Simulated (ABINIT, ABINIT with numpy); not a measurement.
# Zero-point renormalisation of the gap of LiF (Griceite) by perturbation theory, part 2 of 3

How far do phonons shift the band edges of LiF (Griceite), and how fast does the sum over wavevectors converge?

ABINIT 10.8.3; DFT LDA, scalar-relativistic, plane waves, PseudoDojo norm-conserving pseudopotentials.

So far. Step 6 (The electron–phonon self-energy, k-mesh 8×8×8, fine …): On the mass shell the zero-point shift moves by +463 meV from the mesh before. Step 7 (Self-energy, k-mesh 16×16×16, fine mesh 16×16×16): On the mass shell the zero-point shift moves by +155 meV from the mesh before. The band edge has moved to another point of the mesh, so part of the change comes from another state.

### Step 8. The electron–phonon self-energy, k-mesh 24×24×24, fine mesh 24×24×24

A denser mesh for the sum, with the potentials interpolated from the coarse one.

File eph_q24.abi:

```
# electron-phonon self-energy
optdriver 7
eph_task 4
getddb_filepath "merged_DDB"
getdvdb_filepath "merged_DVDB"
getwfk_filepath "nscf24_15o_WFK"
getpot_filepath "gso_POT"
ddb_ngqpt 4 4 4
eph_ngqpt_fine 24 24 24
eph_stern 1
eph_intmeth 1
zcut 0.01 eV
tmesh 0.0 100.0 9
gw_qprange 0
symsigma 1
eph_frohl_ntheta 12
nfreqsp 241
freqspmax 2.4 eV
prtphdos 0
mixprec 1
boxcutmin 1.1
tolwfr 1.0d-14

# basis, mesh and filling
ecut 42.0
ngkpt 24 24 24
nshiftk 1
shiftk 0.0 0.0 0.0
istwfk *1
occopt 1
nband 15
nstep 100
diemac 9.0
prtebands 0
prtgsr 0

# cell and atoms
acell 3*1.0 Angstrom
rprim 
    -2.014 0.0 2.014
    0.0 2.014 2.014
    -2.014 2.014 0.0
ntypat 2
znucl 3 9
natom 2
typat 1 2
xred 
    0.0 0.0 0.0
    0.5 0.5 0.5
pp_dirpath "./pseudo"
pseudos "Li.upf, F.upf"
```

On the command line:

```sh
OMP_NUM_THREADS=1 mpirun -n 4 abinit eph_q24.abi > eph_q24.log
```

Log:

```text
- input  file    -> eph_q24.abi
- output file    -> eph_q24.abo
- root for input  files -> eph_q24i
- root for output files -> eph_q24o

 Symmetries : space group Fm -3 m (#225); Bravais cF (face-center cubic)
================================================================================
 Values of the parameters that define the memory need of the present run
     intxc =       0    ionmov =       0      iscf =       7    lmnmax =       5
     lnmax =       5     mgfft =      18  mpssoang =       3    mqgrid =    3001
[...]
tolwfr      1.00000000E-14
            tmesh      0.00000000E+00  1.00000000E+02  9.00000000E+00
            typat      1  2
           xangst      0.0000000000E+00  0.0000000000E+00  0.0000000000E+00
[...]
xcart      0.0000000000E+00  0.0000000000E+00  0.0000000000E+00
                      -3.8059084176E+00  3.8059084176E+00  3.8059084176E+00
             xred      0.0000000000E+00  0.0000000000E+00  0.0000000000E+00
                       5.0000000000E-01  5.0000000000E-01  5.0000000000E-01
             zcut      3.67493222E-04 Hartree
            znucl        3.00000    9.00000

================================================================================
```

Run time: 2.6 min. Hardware: 4 MPI ranks of Intel Xeon at 2.80GHz (Skylake/Cascade Lake), shared host; peak memory 0.23 GiB; 10 min of CPU time.

Bands 1 to 5 are filled; E_QP and Z are left blank where the level sits near a pole and the linearised equation fails. Self energy, by row:

| T (K) | k1 | k2 | k3 | band | E_KS (eV) | E_QP (eV) | E_QP - E_KS (eV) | Re Sigma(E_KS) (eV) | Im Sigma(E_KS) (eV) | Z | Fan-Migdal (eV) | Debye-Waller (eV) |
| --- | --- | --- | --- | --- | --- | --- | --- | --- | --- | --- | --- | --- |
| 0 | -0.0417 | 0.0417 | 0 | 5 | -1.364 | - | - | 0.786 | -0.047 | - | -8.336 | 9.122 |
| 0 | -0.0417 | 0.0417 | 0 | 6 | 7.638 | - | - | -0.411 | -0.302 | - | -2.433 | 2.022 |
| 300 | -0.0417 | 0.0417 | 0 | 5 | -1.364 | - | - | 0.851 | -0.104 | - | -20.87 | 21.72 |
| 300 | -0.0417 | 0.0417 | 0 | 6 | 7.638 | - | - | -0.534 | -0.337 | - | -4.365 | 3.832 |
| 600 | -0.0417 | 0.0417 | 0 | 5 | -1.364 | - | - | 1.06 | -0.323 | - | -40.02 | 41.08 |
| 600 | -0.0417 | 0.0417 | 0 | 6 | 7.638 | - | - | -0.745 | -0.467 | - | -7.721 | 6.976 |
| 0 | 0 | 0 | 0 | 3 | -1.365 | - | - | 0.797 | -0.049 | - | -8.315 | 9.112 |
| 0 | 0 | 0 | 0 | 4 | -1.365 | - | - | 0.797 | -0.049 | - | -8.315 | 9.112 |
| 0 | 0 | 0 | 0 | 5 | -1.365 | - | - | 0.797 | -0.049 | - | -8.315 | 9.112 |
| 0 | 0 | 0 | 0 | 6 | 7.499 | - | - | -0.467 | -0.01 | - | -2.375 | 1.908 |
| 300 | 0 | 0 | 0 | 3 | -1.365 | - | - | 0.864 | -0.106 | - | -20.83 | 21.7 |
| 300 | 0 | 0 | 0 | 4 | -1.365 | - | - | 0.864 | -0.106 | - | -20.83 | 21.7 |
| 300 | 0 | 0 | 0 | 5 | -1.365 | - | - | 0.864 | -0.106 | - | -20.83 | 21.7 |
| 300 | 0 | 0 | 0 | 6 | 7.499 | 7.141 | -0.359 | -0.589 | -0.037 | 0.609 | -4.104 | 3.515 |
| 600 | 0 | 0 | 0 | 3 | -1.365 | - | - | 1.068 | -0.319 | - | -39.96 | 41.03 |
| 600 | 0 | 0 | 0 | 4 | -1.365 | - | - | 1.068 | -0.319 | - | -39.96 | 41.03 |
| 600 | 0 | 0 | 0 | 5 | -1.365 | - | - | 1.068 | -0.319 | - | -39.96 | 41.03 |
| 600 | 0 | 0 | 0 | 6 | 7.499 | - | - | -0.807 | -0.154 | - | -7.173 | 6.366 |

Non-adiabatic Allen-Heine-Cardona theory, fixed cell. Table of shift of the fundamental gap, on the mass shell by temperature:

| temperature (K) | shift of the fundamental gap, on the mass shell (meV) |
| --- | --- |
| 0 | -1253 |
| 100 | -1266 |
| 200 | -1331 |
| 300 | -1440 |
| 400 | -1572 |
| 500 | -1716 |
| 600 | -1867 |
| 700 | -2023 |
| 800 | -2182 |

On the mass shell the zero-point shift moves by -2 meV from the mesh before. The band edge has moved to another point of the mesh, so part of the change comes from another state.

### Step 9. Self-energy, k-mesh 32×32×32, fine mesh 32×32×32

A denser mesh for the sum, with the potentials interpolated from the coarse one.

eph_q32.abi, as its differences from eph_q24.abi of step 8:

```diff
@@ -5,6 +5,6 @@
 getdvdb_filepath "merged_DVDB"
-getwfk_filepath "nscf24_15o_WFK"
+getwfk_filepath "nscf32_15o_WFK"
 getpot_filepath "gso_POT"
 ddb_ngqpt 4 4 4
-eph_ngqpt_fine 24 24 24
+eph_ngqpt_fine 32 32 32
 eph_stern 1
@@ -25,3 +25,3 @@
 ecut 42.0
-ngkpt 24 24 24
+ngkpt 32 32 32
 nshiftk 1
```

On the command line:

```sh
OMP_NUM_THREADS=1 mpirun -n 4 abinit eph_q32.abi > eph_q32.log
```

Log:

```text
- input  file    -> eph_q32.abi
- output file    -> eph_q32.abo
- root for input  files -> eph_q32i
- root for output files -> eph_q32o

 Symmetries : space group Fm -3 m (#225); Bravais cF (face-center cubic)
================================================================================
 Values of the parameters that define the memory need of the present run
     intxc =       0    ionmov =       0      iscf =       7    lmnmax =       5
     lnmax =       5     mgfft =      18  mpssoang =       3    mqgrid =    3001
[...]
tolwfr      1.00000000E-14
            tmesh      0.00000000E+00  1.00000000E+02  9.00000000E+00
            typat      1  2
           xangst      0.0000000000E+00  0.0000000000E+00  0.0000000000E+00
[...]
xcart      0.0000000000E+00  0.0000000000E+00  0.0000000000E+00
                      -3.8059084176E+00  3.8059084176E+00  3.8059084176E+00
             xred      0.0000000000E+00  0.0000000000E+00  0.0000000000E+00
                       5.0000000000E-01  5.0000000000E-01  5.0000000000E-01
             zcut      3.67493222E-04 Hartree
            znucl        3.00000    9.00000

================================================================================
```

Elapsed: 5.7 min, on 4 MPI ranks; peak memory 0.39 GiB; 23 min of CPU time.

Bands 1 to 5 are filled; E_QP and Z are left blank where the level sits near a pole and the linearised equation fails. Self energy, by row:

| T (K) | k1 | k2 | k3 | band | E_KS (eV) | E_QP (eV) | E_QP - E_KS (eV) | Re Sigma(E_KS) (eV) | Im Sigma(E_KS) (eV) | Z | Fan-Migdal (eV) | Debye-Waller (eV) |
| --- | --- | --- | --- | --- | --- | --- | --- | --- | --- | --- | --- | --- |
| 0 | -0.0625 | 0.0625 | 0 | 5 | -1.363 | - | - | 0.777 | -0.049 | - | -8.356 | 9.133 |
| 0 | -0.0625 | 0.0625 | 0 | 6 | 7.801 | - | - | -0.388 | -0.219 | - | -2.528 | 2.14 |
| 300 | -0.0625 | 0.0625 | 0 | 5 | -1.363 | - | - | 0.841 | -0.111 | - | -21.04 | 21.88 |
| 300 | -0.0625 | 0.0625 | 0 | 6 | 7.801 | - | - | -0.532 | -0.251 | - | -4.718 | 4.185 |
| 600 | -0.0625 | 0.0625 | 0 | 5 | -1.363 | - | - | 1.049 | -0.353 | - | -40.35 | 41.4 |
| 600 | -0.0625 | 0.0625 | 0 | 6 | 7.801 | - | - | -0.831 | -0.36 | - | -8.493 | 7.662 |
| 0 | 0 | 0 | 0 | 3 | -1.365 | - | - | 0.799 | -0.052 | - | -8.318 | 9.117 |
| 0 | 0 | 0 | 0 | 4 | -1.365 | - | - | 0.799 | -0.052 | - | -8.318 | 9.117 |
| 0 | 0 | 0 | 0 | 5 | -1.365 | - | - | 0.799 | -0.052 | - | -8.318 | 9.117 |
| 0 | 0 | 0 | 0 | 6 | 7.499 | - | - | -0.466 | -0.013 | - | -2.374 | 1.908 |
| 300 | 0 | 0 | 0 | 3 | -1.365 | - | - | 0.872 | -0.118 | - | -20.97 | 21.85 |
| 300 | 0 | 0 | 0 | 4 | -1.365 | - | - | 0.872 | -0.118 | - | -20.97 | 21.85 |
| 300 | 0 | 0 | 0 | 5 | -1.365 | - | - | 0.872 | -0.118 | - | -20.97 | 21.85 |
| 300 | 0 | 0 | 0 | 6 | 7.499 | 7.11 | -0.39 | -0.613 | -0.037 | 0.635 | -4.145 | 3.532 |
| 600 | 0 | 0 | 0 | 3 | -1.365 | - | - | 1.103 | -0.366 | - | -40.23 | 41.33 |
| 600 | 0 | 0 | 0 | 4 | -1.365 | - | - | 1.103 | -0.366 | - | -40.23 | 41.33 |
| 600 | 0 | 0 | 0 | 5 | -1.365 | - | - | 1.103 | -0.366 | - | -40.23 | 41.33 |
| 600 | 0 | 0 | 0 | 6 | 7.499 | - | - | -0.941 | -0.139 | - | -7.34 | 6.399 |

Non-adiabatic Allen-Heine-Cardona theory, fixed cell. The shift of the fundamental gap, on the mass shell by temperature:

| temperature (K) | shift of the fundamental gap, on the mass shell (meV) |
| --- | --- |
| 0 | -1243 |
| 100 | -1257 |
| 200 | -1327 |
| 300 | -1454 |
| 400 | -1616 |
| 500 | -1798 |
| 600 | -1990 |
| 700 | -2190 |
| 800 | -2394 |

On the mass shell the zero-point shift moves by +10 meV from the mesh before. The band edge has moved to another point of the mesh, so part of the change comes from another state.

### Step 10. Convergence with the mesh

This step: DFT LDA, scalar-relativistic, plane waves, PseudoDojo norm-conserving pseudopotentials (ABINIT with numpy post-processing).

Hardware: a CPU of Intel Xeon at 2.80GHz (Skylake/Cascade Lake), shared host.

Fundamental gap on each mesh; potentials interpolated from the coarse mesh. Series, by row:

| mesh of the sum | Kohn-Sham gap (eV) | zero-point shift, linearised quasiparticle equation (meV) | zero-point shift on the mass shell (meV) | the same without the Froehlich term at the zone centre (meV) | shift at 300 K on the mass shell (meV) | CPU time with the phonons (s) |
| --- | --- | --- | --- | --- | --- | --- |
| 4x4x4 | 8.864 | -1240 | -1869 | -483 | -2076 | 4367 |
| 8x8x8 | 8.864 | -701 | -1406 | -712 | -1602 | 4388 |
| 16x16x16 | 8.862 | -463 | -1251 | -904 | -1484 | 4631 |
| 24x24x24 | 8.863 | -374 | -1253 | -1021 | -1440 | 5172 |
| 32x32x32 | 8.862 | -336 | -1243 | - | -1454 | 6246 |

### Step 11. Self-energy on 4×4×4, broadening 1 meV, zcut 0.001 eV

This step: DFT LDA, scalar-relativistic, plane waves, PseudoDojo norm-conserving pseudopotentials (ABINIT 10.8.3).

eph_q4-zcut1.abi, as its differences from eph_q32.abi of step 9:

```diff
@@ -5,9 +5,9 @@
 getdvdb_filepath "merged_DVDB"
-getwfk_filepath "nscf32_15o_WFK"
+getwfk_filepath "nscf4_15o_WFK"
 getpot_filepath "gso_POT"
 ddb_ngqpt 4 4 4
-eph_ngqpt_fine 32 32 32
+eph_ngqpt_fine 4 4 4
 eph_stern 1
 eph_intmeth 1
-zcut 0.01 eV
+zcut 0.001 eV
 tmesh 0.0 100.0 9
@@ -25,3 +25,3 @@
 ecut 42.0
-ngkpt 32 32 32
+ngkpt 4 4 4
 nshiftk 1
```

On the command line:

```sh
OMP_NUM_THREADS=1 mpirun -n 4 abinit eph_q4-zcut1.abi > eph_q4-zcut1.log
```

Log:

```text
- input  file    -> eph_q4-zcut1.abi
- output file    -> eph_q4-zcut1.abo
- root for input  files -> eph_q4-zcut1i
- root for output files -> eph_q4-zcut1o

 Symmetries : space group Fm -3 m (#225); Bravais cF (face-center cubic)
================================================================================
 Values of the parameters that define the memory need of the present run
     intxc =       0    ionmov =       0      iscf =       7    lmnmax =       5
     lnmax =       5     mgfft =      18  mpssoang =       3    mqgrid =    3001
[...]
tolwfr      1.00000000E-14
            tmesh      0.00000000E+00  1.00000000E+02  9.00000000E+00
            typat      1  2
           xangst      0.0000000000E+00  0.0000000000E+00  0.0000000000E+00
[...]
xcart      0.0000000000E+00  0.0000000000E+00  0.0000000000E+00
                      -3.8059084176E+00  3.8059084176E+00  3.8059084176E+00
             xred      0.0000000000E+00  0.0000000000E+00  0.0000000000E+00
                       5.0000000000E-01  5.0000000000E-01  5.0000000000E-01
             zcut      3.67493222E-05 Hartree
            znucl        3.00000    9.00000

================================================================================
```

Elapsed: 4.3 s, on 4 MPI ranks; peak memory 0.08 GiB.

This step gave:

```
Kohn–Sham gap                      : 8.864 eV
zero-point shift, linearised       : -1239 meV
zero-point shift on the mass shell : -1870 meV
VBM k                              : 0, 0, 0
valence shift                      : 1017 meV, on the mass shell, 0 K
conduction shift                   : -853 meV, on the mass shell, 0 K
Z of the valence top               : 0.426
Z of the conduction bottom         : 0.945
gap shift at 300 K                 : -2079 meV
```

Bands 1 to 5 are filled; E_QP and Z are left blank where the level sits near a pole and the linearised equation fails. Self energy, by row:

| T (K) | k1 | k2 | k3 | band | E_KS (eV) | E_QP (eV) | E_QP - E_KS (eV) | Re Sigma(E_KS) (eV) | Im Sigma(E_KS) (eV) | Z | Fan-Migdal (eV) | Debye-Waller (eV) |
| --- | --- | --- | --- | --- | --- | --- | --- | --- | --- | --- | --- | --- |
| 0 | 0 | 0 | 0 | 3 | -1.365 | - | - | 1.017 | -0.001 | - | -7.718 | 8.734 |
| 0 | 0 | 0 | 0 | 4 | -1.365 | - | - | 1.017 | -0.001 | - | -7.718 | 8.734 |
| 0 | 0 | 0 | 0 | 5 | -1.365 | - | - | 1.017 | -0.001 | - | -7.718 | 8.734 |
| 0 | 0 | 0 | 0 | 6 | 7.499 | 6.693 | -0.806 | -0.853 | 0 | 0.945 | -2.725 | 1.872 |
| 300 | 0 | 0 | 0 | 3 | -1.365 | - | - | 1.119 | -0.003 | - | -17.67 | 18.79 |
| 300 | 0 | 0 | 0 | 4 | -1.365 | - | - | 1.119 | -0.003 | - | -17.67 | 18.79 |
| 300 | 0 | 0 | 0 | 5 | -1.365 | - | - | 1.119 | -0.003 | - | -17.67 | 18.79 |
| 300 | 0 | 0 | 0 | 6 | 7.499 | 6.624 | -0.876 | -0.96 | 0 | 0.912 | -4.175 | 3.215 |
| 600 | 0 | 0 | 0 | 3 | -1.365 | - | - | 1.488 | -0.008 | - | -33.76 | 35.24 |
| 600 | 0 | 0 | 0 | 4 | -1.365 | - | - | 1.488 | -0.008 | - | -33.76 | 35.24 |
| 600 | 0 | 0 | 0 | 5 | -1.365 | - | - | 1.488 | -0.008 | - | -33.76 | 35.24 |
| 600 | 0 | 0 | 0 | 6 | 7.499 | 6.502 | -0.997 | -1.167 | 0 | 0.854 | -6.934 | 5.767 |

Non-adiabatic Allen-Heine-Cardona theory, fixed cell. Shift of the fundamental gap, on the mass shell against temperature:

| temperature (K) | shift of the fundamental gap, on the mass shell (meV) |
| --- | --- |
| 0 | -1870 |
| 100 | -1879 |
| 200 | -1947 |
| 300 | -2079 |
| 400 | -2251 |
| 500 | -2447 |
| 600 | -2655 |
| 700 | -2873 |
| 800 | -3095 |

This run: changed: zcut 0.001 eV.

Side by side:

| quantity | this run | reference run on the same mesh | difference |
| --- | --- | --- | --- |
| zero-point shift on the mass shell (meV) | -1870 | -1869 | -1 |
| valence shift (meV, on the mass shell, 0 K) | 1017 | 1016 | 1 |
| gap shift at 300 K (meV) | -2079 | -2076 | -3 |

### Step 12. Self-energy on 32×32×32, no Fröhlich term, k-mesh 32×32×32, fine mesh 32×32×32

A run of this session that gave no result, listed at the end.

eph_q32-nofrohl.abi, as its differences from eph_q4-zcut1.abi of step 11:

```diff
@@ -5,9 +5,9 @@
 getdvdb_filepath "merged_DVDB"
-getwfk_filepath "nscf4_15o_WFK"
+getwfk_filepath "nscf32_15o_WFK"
 getpot_filepath "gso_POT"
 ddb_ngqpt 4 4 4
-eph_ngqpt_fine 4 4 4
+eph_ngqpt_fine 32 32 32
 eph_stern 1
 eph_intmeth 1
-zcut 0.001 eV
+zcut 0.01 eV
 tmesh 0.0 100.0 9
@@ -15,3 +15,3 @@
 symsigma 1
-eph_frohl_ntheta 12
+eph_frohl_ntheta 0
 nfreqsp 241
@@ -25,3 +25,3 @@
 ecut 42.0
-ngkpt 4 4 4
+ngkpt 32 32 32
 nshiftk 1
```

On the command line:

```sh
OMP_NUM_THREADS=1 mpirun -n 4 abinit eph_q32-nofrohl.abi > eph_q32-nofrohl.log
```

Log:

```text
- input  file    -> eph_q32-nofrohl.abi
- output file    -> eph_q32-nofrohl.abo
- root for input  files -> eph_q32-nofrohli
- root for output files -> eph_q32-nofrohlo

 Symmetries : space group Fm -3 m (#225); Bravais cF (face-center cubic)
================================================================================
 Values of the parameters that define the memory need of the present run
     intxc =       0    ionmov =       0      iscf =       7    lmnmax =       5
     lnmax =       5     mgfft =      18  mpssoang =       3    mqgrid =    3001
     natom =       2  nloc_mem =       1    nspden =       1   nspinor =       1
    nsppol =       1      nsym =      48    n1xccc =    2501    ntypat =       2
    occopt =       1   xclevel =       1
-    mband =          15        mffmem =           1         mkmem =         225
       mpw =        1459          nfft =        5832          nkpt =         897
================================================================================
================================================================================

--------------------------------------------------------------------------------
------------- Echo of variables that govern the present computation ------------
--------------------------------------------------------------------------------
-
- outvars: echo of selected default values
-   iomode0 =  0 , fftalg0 =312 , wfoptalg0 =  0
-
- outvars: echo of global parameters not present in the input file
-  max_nthreads =    1
-
 -outvars: echo values of preprocessed input variables --------
            acell      1.8897261259E+00  1.8897261259E+00  1.8897261259E+00 Bohr
              amu      6.94100000E+00  1.89984032E+01
        boxcutmin      1.10000000E+00
        ddb_ngqpt        4    4    4
           diemac      9.00000000E+00
             ecut      4.20000000E+01 Hartree
      eph_intmeth           1
   eph_ngqpt_fine       32   32   32
        eph_stern           1
         eph_task           4
-          fftalg         312
        freqspmax      8.81983732E-02 Hartree
        freqspmin     -8.81983732E-02 Hartree
           istwfk        1    0    0    0    0    0    0    0    0    0
                         0    0    0    0    0    0    1    0    0    0
                         0    0    0    0    0    0    0    0    0    0
                         0    0    0    0    0    0    0    0    0    0
                         0    0    0    0    0    0    0    0    0    0
                       outvar_i_n : Printing only first  50 k-points.
              ixc       -1012
              kpt      0.00000000E+00  0.00000000E+00  0.00000000E+00
                       3.12500000E-02  0.00000000E+00  0.00000000E+00
                       6.25000000E-02  0.00000000E+00  0.00000000E+00
                       9.37500000E-02  0.00000000E+00  0.00000000E+00
                       [...]
[...]
Real(R)+Recip(G) space primitive vectors, cartesian coordinates (Bohr,Bohr^-1):
 R(1)= -3.8059084  0.0000000  3.8059084  G(1)= -0.1313747 -0.1313747  0.1313747
 R(2)=  0.0000000  3.8059084  3.8059084  G(2)=  0.1313747  0.1313747  0.1313747
 R(3)= -3.8059084  3.8059084  0.0000000  G(3)= -0.1313747  0.1313747 -0.1313747
 Unit cell volume ucvol=  1.1025670E+02 bohr^3
 Angles (23,13,12)=  6.00000000E+01  6.00000000E+01  6.00000000E+01 degrees
 Time-reversal symmetry is present
 Reduced atomic positions [iatom, xred, symbol]:
    1)    0.0000000  0.0000000  0.0000000  Li
    2)    0.5000000  0.5000000  0.5000000   F

 DDB file with 8 blocks has been read.

================================================================================

 Dielectric Tensor and Effective Charges

 anaddb : Zero the imaginary part of the Dynamical Matrix at Gamma,
   and impose the ASR on the effective charges

 The violation of the charge neutrality conditions
 by the effective charges is as follows :
    atom        electric field
 displacement     direction
       1               1        0.000388        0.000000
       1               2       -0.000000        0.000000
       1               3        0.000000        0.000000
[...]
3               2       -0.000000        0.000000
       3               3        0.000388        0.000000

 Effective charge tensors after
 imposition of the charge neutrality (if requested by user),
 and eventual restriction to some part :
   atom    displacement
         1         1    1.051534E+00    5.355599E-18   -5.714408E-18
         1         2    5.355599E-18    1.051534E+00   -4.996790E-18
         1         3   -5.355599E-18    5.355599E-18    1.051534E+00
         2         1   -1.051534E+00   -5.355599E-18    5.714408E-18
         2         2   -5.355599E-18   -1.051534E+00    4.996790E-18
         2         3    5.355599E-18   -5.355599E-18   -1.051534E+00
 Now, the imaginary part of the dynamical matrix is zeroed
- Found dielectric tensor and Born effective charges in DDB file: merged_DDB
- Cannot find quadrupole tensor in DDB file: merged_DDB
 Values initialized with zeros.
       Homogeneous q point set in the B.Z.
 Grid q points  :       64
  1)   0.00000000E+00  0.00000000E+00  0.00000000E+00
  2)   2.50000000E-01  0.00000000E+00  0.00000000E+00
  3)   5.00000000E-01  0.00000000E+00  0.00000000E+00
[...]
63)   5.00000000E-01 -2.50000000E-01 -2.50000000E-01
 64)  -2.50000000E-01 -2.50000000E-01 -2.50000000E-01

 The interatomic forces have been obtained

--- Pseudopotential description ------------------------------------------------
- pspini: atom type   1  psp file is ./pseudo/Li.upf

- pspini: atom type   2  psp file is ./pseudo/F.upf

   7.55995512E+01                                ecore*ucvol(ha*bohr**3)
--------------------------------------------------------------------------------

 Will compute Sigma(omega) using 241 points and step: 1.000000E-02 (eV)

 === Gaps, band edges and relative position wrt Fermi level ===
 Indirect band gap semiconductor
 Fundamental gap:     8.863 (eV)
   VBM:    -1.363 (eV) at k: [-6.2500E-02,  6.2500E-02,  0.0000E+00]
   CBM:     7.499 (eV) at k: [ 0.0000E+00,  0.0000E+00,  0.0000E+00]
 Direct gap:         8.864 (eV) at k: [ 0.0000E+00,  0.0000E+00,  0.0000E+00]

 Position of CBM/VBM with respect to the Fermi level:
 Notations: mu_e = Fermi level, D_v = (mu_e - VBM), D_c = (CBM - mu_e)

  T(K)   kT (eV)  mu_e (eV)  D_v (eV)   D_c (eV)
   0.0     0.000     5.068     6.432     2.431
```

The job ended after 78 s (4 MPI ranks; peak memory 0.06 GiB).

The run was cut off at its time limit.

(Continued in part 3 of 3.)

[Launcher and loader lines and one remark on files are left out of these logs.]

[Logs are printed without paths, hosts, clocks, repeated set-up lines and the standing remarks that a program may print on its own settings, such as how far it seeks lower states.]

[Hosts, paths, dates, database ids (printed as entryN), source tags and the programs' standing remarks are cut or masked in the printed files.]
